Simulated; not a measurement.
# Bands by layer and vacuum level of monolayer TlF, part 3 of 3

How far below the vacuum do the levels of monolayer TlF lie, and where along the normal do they sit?

DFT, r2SCAN, plane-wave PAW, default files, scalar-relativistic (the session's first sound run).

So far. Step 4 (Layer-resolved bands, DOS and potential): The largest force component on a free atom is 0.008 eV/Å, so the atoms are at rest for these settings too.

## (6) Density and potential on the grid (continued)

ELF in the ca plane at fractional y = 0.250, with atoms of Tl and F within 0.2 Å of it. It is the smooth field of the valence electrons, not physical close to the nuclei.

Ten even steps from '0' (0.00) to '9' (0.79), each cell a mean:
```
00000000000000000269972341146787630000000000
00000000000000000013420244455776310000000000
00000000000001233211000112334542000000000000
00000000000024666554203664101100000000000000
00000000000257765544317999510000000000000000
00000000001478765202428979720000000000000000
00000000002578765101416999610000000000000000
00000000001367765424412775200000000000000000
00000000000135665443100110011100000000000000
00000000000001232112320013455531000000000000
00000000000000000159982145556775200000000000
00000000000000000499894242255787520000000000
00000000000000000499893330035788630000000000
```
Columns run along c (18.1 Å), rows up along a (5.5 Å). Atoms in or near the plane, at fractional coordinates: Tl at (0.59, 0.01), F at (0.55, 0.56), F at (0.45, 0.06), Tl at (0.41, 0.51).

## (7) Spin texture

This step: DFT, r2SCAN, plane-wave PAW, default files, with spin-orbit coupling.

Spinor states on a small grid round the zone centre. With an inversion centre and no moments every level is a pair of opposite spins, so no net spin is expected.

Input file input.yaml:

```yaml
crystal:
  lattice:
    - [5.4886, 0.0, 0.0]
    - [0.0, 5.183, 0.0]
    - [0.0, 0.0, 18.1087356]
  atoms:
    - { symbol: Tl, position: [0.4937806751, 0.75, 0.5858667666] }
    - { symbol: Tl, position: [0.0062193249, 0.25, 0.5858667666] }
    - { symbol: F, position: [0.5620358144, 0.25, 0.5463908976] }
    - { symbol: F, position: [0.9379641856, 0.75, 0.5463908976] }
    - { symbol: F, position: [0.4379641856, 0.75, 0.4536091024] }
    - { symbol: F, position: [0.0620358144, 0.25, 0.4536091024] }
    - { symbol: Tl, position: [0.5062193249, 0.25, 0.4141332334] }
    - { symbol: Tl, position: [0.9937806751, 0.75, 0.4141332334] }
kpoints:
  mp_grid: { grid: [6, 6, 1] }
  band_path:
    path:
      - [-0.1310307, -0.123735, 0.0]
      - [-0.098273, -0.123735, 0.0]
      - [-0.0655153, -0.123735, 0.0]
      - [-0.0327577, -0.123735, 0.0]
      - [0.0, -0.123735, 0.0]
      - [0.0327577, -0.123735, 0.0]
      # [... 73 more points ...]
      - [0.098273, 0.123735, 0.0]
      - [0.1310307, 0.123735, 0.0]
    npoints: 1
scf:
  occupations: { method: fermi_dirac, width: 0.02 }
  n_extra_bands: 24
hamiltonian:
  xc: r2scan
  pseudopotentials: { kind: paw_fr }
output:
  forces: true
  write_potential: true
  volumetric_format: []
  fatbands: true
magnetization:
  noncollinear: true
  spin_orbit: true
```

Command:

```console
> dft run input.yaml --threads 4 --pin off --max-ram 12288MiB --backend cpu --events-out ev --progress --plain --runs-dir out
```

Elapsed: 15 min, on 4 threads of Arm Neoverse V1, shared host; peak memory 7 GiB; 61 min of CPU time.

Numbers from this step:

```
free energy                                                         : -48944.1751 eV
Fermi energy                                                        : -0.6519 eV
gap on the k-mesh                                                   : 4.005 eV
ionisation potential, upper face                                    : 6.206 eV
upper vacuum level less the lowest empty level (Kohn–Sham affinity) : 2.201 eV
ionisation potential, lower face                                    : 6.206 eV
```

The spin that the program lists for each member of a degenerate pair is arbitrary, and the pair's sum vanishes, so no texture is drawn.

## (8) Other settings

This step: DFT, r2SCAN, plane-wave PAW, default files, with spin-orbit coupling; changed: scf.occupations.width = 0.15, hamiltonian.pseudopotentials = {"kind": "paw_fr"}, magnetization = {"noncollinear": true, "spin_orbit": true}.

Some settings are changed to see whether the read-outs move.

input.yaml, the sections that differ from step 7:

```yaml
kpoints:
  mp_grid: { grid: [6, 6, 1] }
scf:
  occupations: { method: fermi_dirac, width: 0.15 }
  n_extra_bands: 12
output:
  forces: true
  write_potential: true
  volumetric_format: []
  dos:
    projected: true
    de: 0.05
    e_range: [-30, 12]
    method: { smearing: { sigma: 0.12, scheme: gaussian } }
# crystal, hamiltonian, magnetization: as in step 7
```

It took 2.3 min on 4 threads; peak memory 4.7 GiB; 9.2 min of CPU time.

This step gave:

```
Fermi energy           : -0.5239 eV
gap by band count      : 4.005 eV
zero of energy         : Fermi level
DOS at the Fermi level : 0 states/eV/cell
```

Maxima picked by a test of local sharpness, so broad peaks and shoulders can be missing; peaks within 0.45 eV of a curve's cut are left out. Valence peaks, by row:

| photon energy (eV) | binding energy (eV) | height (% of the maximum within 13 eV) | main shell | its share (%) |
| --- | --- | --- | --- | --- |
| 21.2 | 6.25 | 28.26 | F 2p | 85.01 |
| 21.2 | 4.25 | 100 | F 2p | 96.49 |
| 21.2 | 2.4 | 30.41 | F 2p | 75.92 |
| 60 | 24.05 | 5.573 | F 2s | 96.37 |
| 60 | 12.3 | 64.25 | Tl 5d | 99.53 |
| 60 | 10.15 | 100 | Tl 5d | 99.09 |
| 60 | 6.3 | 9.767 | F 2p | 89.04 |
| 60 | 4.25 | 36.45 | F 2p | 95.88 |
| 60 | 2.4 | 8.785 | F 2p | 95.2 |
| 1254 | 24.05 | 14.58 | F 2s | 98.14 |
| 1254 | 12.3 | 64.52 | Tl 5d | 99.87 |
| 1254 | 10.15 | 100 | Tl 5d | 99.84 |
| 1254 | 4.3 | 4.084 | F 2p | 54.67 |
| 1487 | 24.05 | 12.29 | F 2s | 97.78 |
| 1487 | 12.3 | 64.52 | Tl 5d | 99.89 |
| 1487 | 10.15 | 100 | Tl 5d | 99.87 |
| 9252 | 24.05 | 6.882 | F 2s | 92.27 |
| 9252 | 12.3 | 64.5 | Tl 5d | 99.9 |
| 9252 | 10.15 | 100 | Tl 5d | 99.86 |
| 9252 | 6.35 | 8.384 | Tl 6s | 84.14 |
| 9252 | 2.35 | 10.62 | Tl 6s | 89.99 |

Spectra as before, but with a recipe of its own (widths, and in some runs the light), which changes peak heights and what is resolved: Gaussian 0.6 eV, Lorentzian 0.05 eV plus 0.03 times the binding energy, linear light, analyser at 10°, emission 45° from the normal, Fermi edge at 77 K; some photon energies differ too.

## (9) Outcome

| Item | Value |
| --- | --- |
| ionisation potential | 6.16 eV |
| electron affinity (Kohn–Sham) | 1.98 eV |
| Tl 5d centre of the filled part above −10 eV, from the plotted curve, layer 1 | -8.82 eV |

**Reading.** The valence top of monolayer TlF lies 6.16 eV below the vacuum and the lowest empty level 1.98 eV without spin–orbit coupling (6.21 and 2.20 eV with it). The scalar-relativistic gap is 0.75 eV wider than in the crystal as given, the usual direction, since the bands that disperse along the stacking narrow in few sheets; relaxation of the sheet may add to it. At 1486.7 eV the valence spectrum has its highest listed peak within 13 eV at 8.9 eV (Tl 5d). The shell named is the one with most of the intensity, cross sections included, not always the one with most states there. With spin-orbit coupling on, the ionisation potential moves from 6.16 to 6.21 eV. Where the k-mesh misses a band edge that the path finds, ionisation potential and affinity are moved to the path's edges (step: bands). Semilocal functionals put filled localised shells such as Tl 5d too near the top of the filled states. The affinity uses the Kohn–Sham gap, which is too small, so the true affinity is lower and the true ionisation potential usually higher.

[Logs are printed without paths, hosts, clocks, repeated set-up lines and the standing remarks that a program may print on its own settings, such as how far it seeks lower states.]

[Hosts, paths, dates, database ids (printed as entryN), source tags and the programs' standing remarks are cut or masked in the printed files.]

[Maps of the electrostatic potential energy from the program leave out the sawtooth potential of an applied field or a dipole correction, so their vacuum need not be flat; work functions include it.]
